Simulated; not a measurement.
**Lattice dynamics of VRu (Pm-3m)**

Wanted: vibrations and spectra of VRu (Pm-3m); the cell is already relaxed. After the zone centre comes a 4×4×4 q mesh on a 16×16×16 k mesh.

Method: DFT PBEsol, scalar-relativistic, plane waves, PAW; PAW set soft_1.

### 1. The structure

It takes space group Pm-3m (No. 221, cubic). The conventional cell has a = 2.971 Å, b = 2.971 Å, c = 2.971 Å, α = 90.00°, β = 90.00°, γ = 90.00°. V has 8 Ru at 2.57 Å nearest. Nearest to Ru lie 8 V at 2.57 Å. Farther neighbours are not listed.

### 2. Zone-centre response

The cell comes from relaxations at this level that are not shown. The zone centre comes first: it holds the modes that light can see, as far as symmetry allows. No field response is asked, since the mesh shows no gap.

input.yaml

```yaml
crystal:
  lattice:
    - [2.9712170202, 0.0, 0.0]
    - [0.0, 2.9712170202, 0.0]
    - [0.0, 0.0, 2.9712170202]
  atoms:
    - { symbol: V, position: [0.5, 0.5, 0.5] }
    - { symbol: Ru, position: [0.0, 0.0, 0.0] }
kpoints:
  mp_grid: { grid: [16, 16, 16] }
hamiltonian:
  xc: pbesol
  pseudopotentials: { kind: paw, paw: { folder: soft_1 }, xc_functional: pbe }
scf:
  occupations: { method: gaussian, width: 0.15 }
output:
  eigenvalues: true
phonons:
  method: dfpt
```

The run is started by

```
> dft run input.yaml --threads 4 --pin off --max-ram 10240MiB --backend cpu --events-out ev --progress --plain --runs-dir out
```

Numbers of over 12 decimals in the logs are rounded to 6 here.

Output:

```text
Engine: dft, aarch64-unknown-linux-gnu
Pseudopotentials: kind: paw
Pseudopotential: V, paw, valence charge 13, recommended cutoff 420 eV (normal), soft_1/V.paw
Pseudopotential: Ru, paw, valence charge 16, recommended cutoff 420 eV (normal), soft_1/Ru.paw
Functional definition: PBEsol
  exchange = pbesol_x
  correlation = pbesol_c
Crystal: 2 atoms, lattice volume = 26.230 Å³
Basis set: ecut = 420 eV, 485 PW (Γ), exchange–correlation on 40×40×40 points (8 copies of the dense FFT grid, shifted against one another)
Bands: 19, of which v1, the nominal top of the filled ones, is band 15 counted from 1 (14 counted from 0)
Symmetry: 48 space group operations
k-points: 405 of 4096 (irreducible under 8 space group operations, time reversal used)
Non-local potential: V, projectors of the file, l = 0: 3, l = 1: 2, l = 2: 3, l = 3: 1
Non-local potential: Ru, projectors of the file, l = 0: 3, l = 1: 2, l = 2: 2, l = 3: 1
PAW form: soft (Blöchl's): semilocal exchange-correlation on the pseudo side does not see the compensation charge
PAW frozen core: V, regenerated for the run's functional, and the local potential with it (the file was generated under x = pbe(κ = 0.804, μ = 0.219515), c = pbe(β = 0.066725))
PAW frozen core: Ru, regenerated for the run's functional, and the local potential with it (the file was generated under x = pbe(κ = 0.804, μ = 0.219515), c = pbe(β = 0.066725))
PAW one-centre angular grid: V, 590 points (default); XC on 64 Gauss nodes
PAW one-centre angular grid: Ru, 590 points (default); XC on 64 Gauss nodes
Initial density: superposition of atomic densities (chi_scale 0.1, normalization cell, long waves kept (reshape's long-wave potential 0.00 eV rms))
Initial wavefunctions: pseudopotential atomic-orbital guess
Functional: x = pbesol(κ = 0.804, μ = 0.123457), c = pbesol(β = 0.046)
SCF iter   1: F=—  HF=-8707.684072 eV  |F-HF|=—  |Δ(HF+E_count)|=         —  Δρ=3.70e-1  dr2=5.68e1  ethr=3.10e-3  ⟨swp⟩=5.0  Hψ=30964  notcnv=0
preconditioner: auto → none  [metal: Δε(μ)=0.029 eV  Ē_g=4.818 eV  σ=0.150 eV  W_gap=0.11  n_scr=6 (ndim 8)  ℏωp=26.1 eV  f_vac=0.000  D(μ)=2.35/eV (n_scr^D=26)  sad-step TF]
SCF iter   2: F=—  HF=-8705.354571 eV  |F-HF|=—  |Δ(HF+E_count)|=    2.33e0  Δρ=3.17e-1  dr2=4.13e1  ethr=3.10e-3  ⟨swp⟩=2.4  Hψ=17960  notcnv=0  defer=2
SCF iter   3: F=—  HF=-8702.502429 eV  |F-HF|=—  |Δ(HF+E_count)|=    2.85e0  Δρ=5.70e-2  dr2=1.08e0  ethr=3.10e-3  ⟨swp⟩=3.0  Hψ=17671  notcnv=0  defer=2
SCF iter   4: F=—  HF=-8702.296090 eV  |F-HF|=—  |Δ(HF+E_count)|=   2.06e-1  Δρ=1.84e-2  dr2=5.68e-2  ethr=3.10e-3  ⟨swp⟩=2.7  Hψ=16027  notcnv=0  defer=2
SCF iter   5: F=—  HF=-8702.293423 eV  |F-HF|=—  |Δ(HF+E_count)|=   2.67e-3  Δρ=1.02e-2  dr2=3.71e-2  ethr=1.96e-4  ⟨swp⟩=2.0  Hψ=15406  notcnv=0  defer=1
SCF iter   6: F=—  HF=-8702.290383 eV  |F-HF|=—  |Δ(HF+E_count)|=   3.04e-3  Δρ=4.44e-3  dr2=7.68e-3  ethr=1.28e-4  ⟨swp⟩=1.0  Hψ=7716  notcnv=0  defer=1
SCF iter   7: F=—  HF=-8702.289749 eV  |F-HF|=—  |Δ(HF+E_count)|=   6.33e-4  Δρ=1.41e-3  dr2=7.82e-4  ethr=2.65e-5  ⟨swp⟩=1.0  Hψ=7697  notcnv=0  defer=1
SCF iter   8: F=—  HF=-8702.289688 eV  |F-HF|=—  |Δ(HF+E_count)|=   6.18e-5  Δρ=2.33e-4  dr2=1.91e-5  ethr=2.70e-6  ⟨swp⟩=1.1  Hψ=7726  notcnv=0  defer=1
SCF iter   9: F=—  HF=-8702.289687 eV  |F-HF|=—  |Δ(HF+E_count)|=   8.88e-7  Δρ=2.83e-5  dr2=1.42e-7  ethr=6.58e-8  ⟨swp⟩=2.1  Hψ=9292  notcnv=0  defer=1
SCF iter  10: F=—  HF=-8702.289689 eV  |F-HF|=—  |Δ(HF+E_count)|=   2.28e-6  Δρ=1.13e-5  dr2=3.54e-8  ethr=4.91e-10  ⟨swp⟩=2.4  Hψ=12948  notcnv=0  defer=3
SCF iter  11: F=—  HF=-8702.289689 eV  |F-HF|=—  |Δ(HF+E_count)|=   5.53e-9  Δρ=4.08e-7  dr2=5.70e-11  ethr=1.22e-10  ⟨swp⟩=2.4  Hψ=10498  notcnv=0  defer=3
SCF iter  12: F=-8702.289689 eV  HF=-8702.289689 eV  |F-HF|=1.82e-12  |Δ(HF+E_count)|=  3.64e-12  Δρ=4.65e-8  dr2=2.23e-13  ethr=1.00e-12  ⟨swp⟩=5.2  Hψ=30250  notcnv=0
the search or the solves at the SCF's close seem to have found levels that the self-consistency loop had missed (the run counts 10). By its estimate they hold under 1e-12 electrons; where the run keeps them, the occupations were computed again with them
SCF 1 converged in 12 iterations: F = -8702.289689 eV  dr2 = 2.23e-13
  greatest PAW one-centre occupation: 1.000 electrons in one spin orbital (limit 2), on the V atom at site 0 (counted from 0), in its partial waves of l = 0
DFPT response loops at Γ: preconditioner auto → Kerker (q_TF=auto, 2.774 Å⁻¹) (partly filled bands, converged f_vac=0.000); β = 1.00, the filter's whole step (`scf.mixing.beta` (0.50) is not read by the response loops under this deck's `scf.mixing.preconditioner`; to damp them name `kerker` or `kerker_dos`, under which they read `scf.mixing.beta`, and type it under 1.00, their step now; both keys bind the ground state too); Broyden in place of MSR1
SCF converged after 12 iterations
Free energy (F): -8702.289689 eV
Harris-Foulkes:  -8702.289689 eV  (|F-HF|=1.82e-12)
Internal energy: -8702.255113 eV  (E = F + TS)
E sigma→0 (E₀):  -8702.272401 eV
Entropy (-TS):   -0.034576 eV (-17.288 meV/atom)
Fermi energy:    21.266056 eV
--- Per-component energies (eV) ---
  E_band       = -193.712447
  E_kinetic    = 756.649519
  E_local      = -2216.770153  (includes V_loc(G=0)·N_el)
  E_nonlocal   = 496.448720
  E_hartree    = 813.983018
  E_xc         = -284.380005
  E_vxc        = -361.033741  (∫ρ·V_xc dr)
  E_paw        = -4538.194826  (= ΣΔE_a)
  E_vpaw       = -496.974446  (= ΣTr[D̂ρ^β])
  E_aug_tail   = 0.001614  (compensation charges beyond the density's cutoff)
  E_ewald      = -3730.395977
  E_core_change = 0.402976  (= ΣΔE_core)
  E_smearing   = -0.034576  (= −TS)
  E_closure    = 0.000000  (closes the sum)
  Σ components = -8702.289689   (vs F -8702.289689, Δ=0.00e0)
--- Band table (eV; the first three rows and the last of 405) ---
  k-point 0: bands = [... 11 lower, 19.0792, 19.0792, 19.0792, 21.9167, 21.9167, 23.5880, 23.5880, 23.5880]
  k-point 1: bands = [... 11 lower, 19.0675, 19.0675, 19.1103, 21.8403, 21.9446, 23.4397, 23.4397, 23.5415]
  k-point 2: bands = [... 11 lower, 19.0358, 19.0358, 19.2025, 21.6186, 22.0259, 23.0550, 23.0550, 23.4058]
  k-point 404: bands = [... 11 lower, 19.0136, 19.0136, 19.0136, 21.5618, 21.5618, 22.9113, 22.9113, 30.9428]
--- Phonons (Γ-DFPT): 2 representative perturbations + reference, on 405 of 4096 k-points (Σ response iterations 6) ---
  k mesh reduced under 8 symmetry operations, with k and −k counted as one. Each operation leaves every solved perturbation unchanged. A smaller set is not used because it would not reduce the number of displacements times k-points to solve
  ASR residual: 4.154e-5 → 0.000e0 eV/Å²; symmetrization residual: 3.168e-5 eV/Å²
  ASR residual per site (eV/Å²): 7.81e-6 4.15e-5
  Γ frequencies (cm⁻¹): 0.00 0.00 0.00 90.34 90.34 90.34
  non-analytic LO–TO correction: not included (Born effective charges unavailable; polar crystals: no LO–TO splitting at Γ)
```

Run time: 15 s. Hardware: 4 threads of Arm Neoverse V1, shared host; peak memory 0.88 GiB; 55 s of CPU time.

The column dr2 measures how far the density is from self-consistency, as an energy; F and HF (Harris–Foulkes) agree once it is small.

This step gave:

* volume per atom: 13.12 Å³
* gap on the k-mesh: 0 eV
* sum-rule residual before enforcement: 4.15e-5 eV/Å²
* point group: m-3m
* highest optical mode at the zone centre (no LO-TO term): 90.34 cm⁻¹
* lowest optical zone-centre mode: 90.34 cm⁻¹

Patterns of degenerate modes are one choice out of their space. The modes at Γ (shares of kinetic energy by element, %):

```
mode  frequency (cm⁻¹)  symmetry  V %  Ru %
   1               0.0  acoustic   34    66
   2               0.0  acoustic   34    66
   3               0.0  acoustic   34    66
   4              90.3       T1u   66    34
   5              90.3       T1u   66    34
   6              90.3       T1u   66    34
```

Displacements in mode 5 (90.3 cm⁻¹), the largest set to 1:
```
V1   1.00  0.00  0.00
Ru2 -0.50  0.00  0.00
```

Before it was imposed, the acoustic sum rule was missed by 4.2e-5 eV/Å². Small misses are needed for a sound result but don't prove that mesh and cutoff are converged. The lowest optical mode is real, 90.3 cm⁻¹.

[end of part 1 of 2]

[Logs are printed without paths, hosts, clocks, repeated set-up lines and the standing remarks that a program may print on its own settings, such as how far it seeks lower states.]

[Hosts, paths, dates, database ids (printed as entryN), source tags and the programs' standing remarks are cut or masked in the printed files.]
